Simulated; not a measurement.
**CuBiP2Se6 (layers cut from the bulk crystal): band gap by G0W0 on PBEsol**

Aim: the quasiparticle gap of CuBiP2Se6 (layers cut from the bulk crystal), starting from PBEsol.

Program: an electronic-structure code. Level of theory: PBEsol, then G0W0 on it, plane waves, PAW. Results are calculated unless marked as measured.

Most raw output is cut from this account.

In doubt: one-shot GW on d or f shells is unsure (step 4), so the values of those runs are not to be relied on.

### 1. The structure

The cell holds 10 atoms: 6 Se, 2 P, 1 Bi and 1 Cu. Cell: a = 6.541 Å, b = 6.541 Å, c = 34.200 Å, α = 90.0°, β = 90.0°, γ = 120.0°. It derives from CuBiP2Se6. Vacuum lies along c.

The start is a generated structure, not a measured one. At the settings of the band run the largest force is still 0.05 eV/Å. Spin-orbit coupling is left out unless a step names it. The default PAW set here is soft_2. Its files were made with PBE. The Coulomb interaction is cut off across the vacuum.

### 2. Relaxation

The structure is relaxed first.

This step: DFT, PBEsol-D3(BJ), plane waves, PAW.

Input file input.yaml:

```yaml
crystal:
  lattice:
    - [6.541, 0.0, 0.0]
    - [-3.2705, 5.6646721662, 0.0]
    - [0.0, 0.0, 34.2]
  atoms:
    - { symbol: Se, position: [0.02916667, 0.69693333, 0.4488017131] }
    - { symbol: Se, position: [0.66776667, 0.97083333, 0.4488017131] }
    - { symbol: Se, position: [0.30306667, 0.33223333, 0.4488017131] }
    - { symbol: P, position: [0.33333333, 0.66666667, 0.4671139642] }
    - { symbol: Bi, position: [0.66666667, 0.33333333, 0.5] }
    - { symbol: Cu, position: [0.0, 0.0, 0.5] }
    - { symbol: P, position: [0.33333333, 0.66666667, 0.5328860358] }
    - { symbol: Se, position: [0.30306667, 0.97083333, 0.5511982869] }
    - { symbol: Se, position: [0.02916667, 0.33223333, 0.5511982869] }
    - { symbol: Se, position: [0.66776667, 0.69693333, 0.5511982869] }
  periodic: [true, true, false]
kpoints:
  mp_grid: { grid: [3, 3, 1] }
hamiltonian:
  xc: pbesol
  dispersion: d3bj
scf:
  occupations: { method: fermi_dirac, width: 0.02 }
relax:
  f_tol: 0.01
  max_steps: 100
  cell: {}
output:
  write_density: true
  write_potential: true
  elf: true
  volumetric_format: npy
```

Started as:

```console
$ dft run input.yaml --threads 4 --pin off --max-ram 17510MiB --backend cpu --events-out ev --progress --plain --runs-dir out
```

Run time: 71 s. Hardware: 4 threads of Arm Neoverse V1, shared host; peak memory 1.9 GiB; 4.6 min of CPU time.

Step by step:

```
step  energy less that of the first step (eV)  largest force component (eV/Å)  volume (Å³)
   1                                   0.0000                          0.3409      1267.20
   2                                  -0.1641                          0.1336      1220.68
   3                                  -0.1748                          0.1713      1212.08
   4                                  -0.1800                          0.0620      1217.88
   5                                  -0.1802                          0.0225      1217.72
   6                                  -0.1802                          0.0011      1217.73
  7*                                  -0.1787                          0.0011      1217.73
```

Relaxation steps marked * repeat the geometry before them on a plane-wave basis chosen anew for their cell, so energy and pressure can jump there.

Forces are held to the 6 operations that the run works with; a distortion that breaks them can't arise in this run.

```
cell as run  before  after  change
      a (Å)   6.541  6.412  -2.0 %
      b (Å)   6.541  6.412  -2.0 %
```

The atoms that moved most (Å, along periodic axes as changes of fractional coordinates times the final cell, across vacuum about the mean position):

```
atom      dx      dy      dz  length
 Se1  -0.055   0.080   0.028   0.101
 Se8  -0.097   0.008  -0.028   0.101
 Se3  -0.042  -0.088   0.028   0.101
Se10   0.055   0.080  -0.028   0.101
 Se2   0.097   0.008   0.028   0.101
 Se9   0.042  -0.088  -0.028   0.101
  P7   0.000   0.000   0.008   0.008
  P4   0.000   0.000  -0.008   0.008
```

### 3. Bands along the symmetry lines

Levels along a band path and on the mesh show where this functional puts the band edges.

This step: DFT, PBEsol, plane waves, PAW.

The cell differs from the one that the last finished run ended in (c 34.200 → 30.100 Å).

Input file input.yaml:

```yaml
crystal:
  lattice:
    - [6.4120419075, 0.0, 0.0]
    - [-3.2060209537, 5.552991182, 0.0]
    - [0.0, 0.0, 30.1]
  atoms:
    - { symbol: Se, position: [0.0277560998, 0.7113559437, 0.442750352] }
    - { symbol: Se, position: [0.6835998438, 0.9722439002, 0.442750352] }
    - { symbol: Se, position: [0.2886440563, 0.3164001562, 0.442750352] }
    - { symbol: P, position: [0.3333333333, 0.6666666667, 0.4623559856] }
    - { symbol: Bi, position: [0.6666666667, 0.3333333333, 0.5] }
    - { symbol: Cu, position: [0.0, 0.0, 0.5] }
    - { symbol: P, position: [0.3333333333, 0.6666666667, 0.5376440144] }
    - { symbol: Se, position: [0.2886440563, 0.9722439002, 0.557249648] }
    - { symbol: Se, position: [0.0277560998, 0.3164001562, 0.557249648] }
    - { symbol: Se, position: [0.6835998438, 0.7113559437, 0.557249648] }
  periodic: [true, true, false]
kpoints:
  mp_grid: { grid: [3, 3, 1] }
  band_path:
    path:
      - [0, 0, 0]
      - [0.5, 0, 0]
      - [0.3333333333333, 0.3333333333333, 0]
      - [0, 0, 0]
    npoints: 10
hamiltonian:
  xc: pbesol
scf:
  occupations: { method: fermi_dirac, width: 0.02 }
  n_extra_bands: 7
output:
  eigenvalues: true
  forces: true
  stress: true
  write_density: true
  write_potential: true
  elf: true
  volumetric_format: npy
```

The job ended after 54 s (4 threads; peak memory 2.9 GiB; 3.5 min of CPU time).

This step gave:

| Item | Value |
| --- | --- |
| filled bands | 70 |
| gap | 0.8299 eV |
| valence top at | k = (0.133, 0.133, 0.000) |
| conduction bottom at | Γ |
| least direct gap | 0.8973 eV |
| cell height | 30.1 Å |
| thickness between outer atoms | 3.446 Å |
| ionisation potential (top face) | 5.028 eV |
| electron affinity (top face) | 4.198 eV |

Over mesh and path the gap is 0.830 eV, from k = (0.133, 0.133, 0.000) to k = Γ. The least direct gap found is 0.897 eV, at k = Γ. On the 3×3×1 mesh alone the same run gives 0.894 eV, so that mesh misses an edge of PBEsol: 0.894 − 0.830 = +0.064 eV.

Electronic bands along the path, in eV, zero at the top of the highest nominally filled band:

```
  point  band 67  band 68  band 69  band 70  band 71  band 72  band 73  band 74
      Γ    -1.29    -0.94    -0.07    -0.07     0.83     1.88     2.02     2.02
halfway    -1.33    -0.80    -0.39    -0.02     1.57     1.79     1.80     1.99
      M    -1.31    -1.07    -0.37    -0.16     1.31     1.71     1.77     1.98
halfway    -1.25    -1.15    -0.36    -0.18     1.15     1.47     1.68     1.84
      K    -1.26    -1.15    -0.34    -0.22     1.05     1.36     1.52     1.78
halfway    -1.29    -0.85    -0.40    -0.01     1.29     1.68     1.81     2.19
      Γ    -1.29    -0.94    -0.07    -0.07     0.83     1.88     2.02     2.02
```

ELF in the ca plane at fractional y = 0.316, with atoms of Se and Bi within 0.2 Å of it. It is the smooth field of the valence electrons, not physical close to the nuclei.

Ten even steps from '0' (0.00) to '9' (0.88), each cell a mean:
```
00000000000000000000000000258877999863100000
00000000000000000000000011236899998742000000
00000000000000000000001133434578886420000000
00000000000000000000001344444334432100000000
00000000000000000000002442134321000000000000
00000000000000000000002441214420000000000000
00000000000000000000012442134320000000000000
00000000000000000123333344444310000000000000
00000000000000002467876543433110000000000000
00000000000000024799999853211000000000000000
00000000000000136899977874100000000000000000
00000000000000137999724885100011100000000000
00000000000000136999735885112345432100000000
00000000000000025799988873125788886420000000
00000000000000012578888741147888999742000000
00000000000000000134555321158854899863100000
00000000000000000000111000268732799863100000
```
Columns run along c (16.0 Å, from fractional 0.19 to 0.72 of the cell), rows up along a (6.4 Å). Atoms in or near the plane, at fractional coordinates: Se at (0.44, 0.29), Bi at (0.50, 0.67), Se at (0.56, 0.03).

Valence density in the ca plane at fractional y = 0.316, with atoms of Se and Bi within 0.2 Å of it. It is the smooth field of the valence electrons, not physical close to the nuclei.

Ten steps, logarithmic in the rise over the least value, from '0' (0 e/Å³) to '9' (29 e/Å³), each cell a mean:
```
00000000000000000000000000012367421000000000
00000000000000000000000000011233210000000000
00000000000000000000000011111111100000000000
00000000000000000000000123432100000000000000
00000000000000000000000145653100000000000000
00000000000000000000000256764100000000000000
00000000000000000000000246653100000000000000
00000000000000000000000124432100000000000000
00000000000000000000111111211000000000000000
00000000000000000001232211000000000000000000
00000000000000000012565311000000000000000000
00000000000000000013798421000000000000000000
00000000000000000013797421000000000000000000
00000000000000000012454210001112100000000000
00000000000000000001122110001244310000000000
00000000000000000000000000012488621000000000
00000000000000000000000000012599621000000000
```
Columns run along c (16.0 Å, from fractional 0.19 to 0.72 of the cell), rows up along a (6.4 Å). Atoms in or near the plane, at fractional coordinates: Se at (0.44, 0.29), Bi at (0.50, 0.67), Se at (0.56, 0.03).

### 4. The quasiparticle correction

G0W0 replaces the xc potential by a self-energy built once from the orbitals of the start. Levels are corrected in the window of bands that the input names, at points of the mesh.

This step: G0W0 on PBEsol, plane waves, PAW.

input.yaml, the sections that differ from step 3:

```yaml
kpoints:
  mp_grid: { grid: [3, 3, 1] }
scf:
  occupations: { method: fixed }
  convergence: { dr2_threshold: 1.0e-10 }
gw:
  n_empty_bands: 860
  ecut_chi: 50.0
  qp_bands: [v3, c3]
  qp_kpoints: band_edges
  screening: { model: contour_deformation }
# crystal, hamiltonian: as in step 3
# output: removed
```

The job ended after 18 min (4 threads; peak memory 12 GiB).

This step gave:

```yaml
bands_summed: 930
plane_waves_in_the_screening_matrix: 875
q_points_in_the_mesh: 9
g0w0_gap_over_the_corrected_points: 1.929 eV
k_of_the_valence_top: 0, 0.3333, 0
k_of_the_conduction_bottom: 0, 0, 0
starting_gap_on_the_mesh: 0.8938 eV
z_at_the_valence_top: 0.6372
z_at_the_conduction_bottom: 0.7012
least_direct_g0w0_gap_over_the_corrected_points: 1.935 eV
```

Over all 3 irreducible mesh points the G0W0 gap is 1.929 eV, from k = (0.000, 0.333, 0.000) to k = Γ. The PBEsol gap of this run on the mesh is 0.894 eV. The two states that bound the G0W0 gap lie that far apart at the start, so the correction of the gap is 1.929 − 0.894 = +1.035 eV. The program marks 1 of the 18 corrected levels as in doubt (Σc rises), among them the conduction bottom.

Labels follow the order of the start: v1 is the top filled band, c1 the lowest empty one; levels that stay degenerate share a row, the window can cut a multiplet, doubted levels are not marked in this list, bands outside the window were not corrected, and the list may be a part of the corrected levels. Levels before and after the correction, in eV, zero at the valence-band top of each column:

```
           conduction bottom  valence top
Kohn-Sham               0.89         0.00
     G0W0               1.93         0.00
```

```
                    level  occupation  energy (eV)
Kohn-Sham            Γ v3           2       -0.877
Kohn-Sham         Γ v2-v1           2       -0.003
Kohn-Sham            Γ c1           0        0.894
Kohn-Sham            Γ c2           0        1.944
Kohn-Sham            Γ c3           0        2.085
Kohn-Sham  (0 0.333 0) v3           2       -0.829
Kohn-Sham  (0 0.333 0) v2           2       -0.352
Kohn-Sham  (0 0.333 0) v1           2        0.000
Kohn-Sham  (0 0.333 0) c1           0        1.656
Kohn-Sham  (0 0.333 0) c2           0        1.840
Kohn-Sham  (0 0.333 0) c3           0        1.851
     G0W0            Γ v3           2       -0.831
     G0W0         Γ v2-v1           2       -0.005
     G0W0            Γ c1           0        1.929
     G0W0            Γ c2           0        2.989
     G0W0            Γ c3           0        3.059
     G0W0  (0 0.333 0) v3           2       -0.640
     G0W0  (0 0.333 0) v2           2       -0.369
     G0W0  (0 0.333 0) v1           2        0.000
     G0W0  (0 0.333 0) c1           0        2.638
     G0W0  (0 0.333 0) c2           0        2.817
     G0W0  (0 0.333 0) c3           0        2.873
```

The parts of the quasiparticle energy for the two states that bound the G0W0 gap, in eV on the run's own scale (QP = start + Σx + Σc − Vxc, with Σc at the quasiparticle energy):

```
             edge                      k  band   start       Σx      Σc      Vxc      Z      QP
      valence top  (0.000, 0.333, 0.000)    70  −5.091  −29.802   4.298  −25.105  0.637  −5.491
conduction bottom                      Γ    71  −4.197  −10.559  −3.404  −14.598  0.701  −3.562
```

### 5. Spin-orbit coupling in PBEsol

This run has two-component orbitals with spin-orbit coupling.

This step: DFT, PBEsol with spin-orbit coupling, plane waves, PAW.

input.yaml, the sections that differ from step 4:

```yaml
kpoints:
  mp_grid: { grid: [3, 3, 1] }
  band_path:
    path:
      - [0.0, 0.0, 0.0]
      - [0.5, 0.0, 0.0]
      - [0.3333333333, 0.3333333333, 0.0]
      - [0.1333333333, 0.1333333333, 0.0]
    npoints: 1
scf:
  occupations: { method: fermi_dirac, width: 0.02 }
  n_extra_bands: 14
magnetization:
  noncollinear: true
  spin_orbit: true
output:
  eigenvalues: true
  forces: true
  stress: true
  write_density: true
  write_potential: true
  elf: true
  volumetric_format: npy
# crystal, hamiltonian: as in step 4
# gw: removed
```

Elapsed: 3.3 min, on 4 threads; peak memory 7.4 GiB; 13 min of CPU time.

Numbers from this step:

```yaml
gap: 0.6658 eV
valence_top_at: k = (0.133, 0.133, 0.000)
conduction_bottom_at: Γ
least_direct_gap: 0.6860 eV
cell_height: 30.1 Å
thickness_between_outer_atoms: 3.446 Å
ionisation_potential_top_face: 5.038 eV
electron_affinity_top_face: 4.372 eV
```

Over mesh and listed points the gap is 0.666 eV, from k = (0.133, 0.133, 0.000) to k = Γ. The least direct gap found is 0.686 eV, at k = Γ. PBEsol+SOC against PBEsol: 0.666 − 0.830 = −0.164 eV, with the same mesh, set of files (read in its fully relativistic form for the spin-orbit run) and cutoff, and both edges at the same k points. The spin-orbit run sees mesh and listed points alone, so its gap is an upper bound: the coupling can move an edge off these points, the more so as this crystal has no centre of inversion, and the change over the zone, its sign included where it is small, is not known. The program's warnings for this run: xc potential rough in thin density.

### 6. The runs together

Each gap is the least one over the points named; times are wall times on shared hosts, not benchmarks. A G0W0 time includes the run's own self-consistent start. Runs with listed points see these and the mesh alone, so an edge that moves elsewhere is missed. Rows marked * are further runs, not shown as steps, whose inputs differ from the G0W0 step on the same start in the columns given; solver thresholds can differ too. Rows marked ? have an edge level that the program doubts.

```
        level   mesh       files, cutoff  bands summed, screening                         points  gap (eV)            valence top      conduction bottom  least direct gap (eV)     time
       PBEsol  3×3×1  soft_2 PAW, 420 eV                        -                  mesh and path     0.830  (0.133, 0.133, 0.000)                      Γ                  0.897     54 s
   PBEsol+SOC  3×3×1  soft_2 PAW, 420 eV                        -         mesh and listed points     0.666  (0.133, 0.133, 0.000)                      Γ                  0.686  3.3 min
G0W0@PBEsol*?  3×3×1  soft_2 PAW, 420 eV               430, 28 eV  all 3 irreducible mesh points     2.318  (0.000, 0.333, 0.000)  (0.333, 0.333, 0.000)                  2.459  3.7 min
 G0W0@PBEsol?  3×3×1  soft_2 PAW, 420 eV               930, 50 eV  all 3 irreducible mesh points     1.929  (0.000, 0.333, 0.000)                      Γ                  1.935   18 min
```

### 7. What came out

| Property | Result |
| --- | --- |
| PBEsol gap over mesh and path | 0.830 eV, from k = (0.133, 0.133, 0.000) to k = Γ |
| G0W0@PBEsol gap over all 3 irreducible mesh points | 1.929 eV, from k = (0.000, 0.333, 0.000) to k = Γ |
| PBEsol+SOC gap over mesh and listed points | 0.666 eV |
| GW settings | 3×3×1 mesh, 860 empty bands, screening to 50 eV |
| known limits | finite bands, screening cutoff and k mesh; no spin-orbit coupling in G0W0; d shells not analysed; screening cutoff under 40 eV in some runs |

**Reading.** Over all 3 irreducible mesh points the G0W0 gap is 1.929 eV, from k = (0.000, 0.333, 0.000) to k = Γ. The PBEsol gap of this run on the mesh is 0.894 eV. The two states that bound the G0W0 gap lie that far apart at the start, so the correction of the gap is 1.929 − 0.894 = +1.035 eV. The valence state moves by −5.491 − (−5.091) = −0.400 eV and the conduction state by −3.562 − (−4.197) = +0.635 eV, on the run's own scale; how far single levels stand from their limit in bands is not shown. Over mesh and path, PBEsol puts the valence top at k = (0.133, 0.133, 0.000), where no G0W0 correction was computed. The G0W0 gap over the whole zone is therefore not known from this run; at its settings it can only be equal to or under the 1.929 eV found, and no correction is carried over from another point. For the start itself the gap is 0.830 eV over mesh and path and 0.894 eV on the mesh of the G0W0 run. From 430 bands and 28 eV to 930 bands and 50 eV the gap moves by 1.929 − 2.318 = −0.389 eV; bands and screening cutoff rise together, so their parts are not told apart. The states that bound the gap change along the series, so no limit is drawn and it is not known. PBEsol+SOC against PBEsol: 0.666 − 0.830 = −0.164 eV, with the same mesh, set of files (read in its fully relativistic form for the spin-orbit run) and cutoff, and both edges at the same k points. The spin-orbit run sees mesh and listed points alone, so its gap is an upper bound: the coupling can move an edge off these points, the more so as this crystal has no centre of inversion, and the change over the zone, its sign included where it is small, is not known. What spin-orbit coupling does to the G0W0 levels was not computed, so no sum with the G0W0 gap is formed. For the G0W0 step: the program marks 1 of the 18 corrected levels as in doubt (Σc rises), among them the conduction bottom. The G0W0 runs are scalar-relativistic. One-shot GW is known to converge slowly in bands for compounds with shallow d shells. The cell holds Cu; the filling of the d shell and its place against the gap were not analysed here. No pair of G0W0 runs that differ in the mesh alone is shown (3×3×1 is a supercell whose nearest images lie 19 Å apart), so the error from the mesh is not known here. G0W0 is shown with one set of atomic data (soft_2 PAW), so the error from the files is not known here. A screening cutoff under 40 eV is crude: G0W0@PBEsol with 430 bands at 28 eV.

[Paths, hosts, dates, memory and timing lines, banners, echoed tables and standing remarks are left out of the program output.]

[Logs are printed without paths, hosts, clocks, repeated set-up lines and the standing remarks that a program may print on its own settings, such as how far it seeks lower states.]

[Runs of the session that timed out or met a known fault of the program may be left out.]

[Cells called generated may have been cut or substituted from an entry of the Crystallography Open Database or the Materials Project.]

[Hosts, paths, dates, database ids (printed as entryN), source tags and the programs' standing remarks are cut or masked in the printed files.]
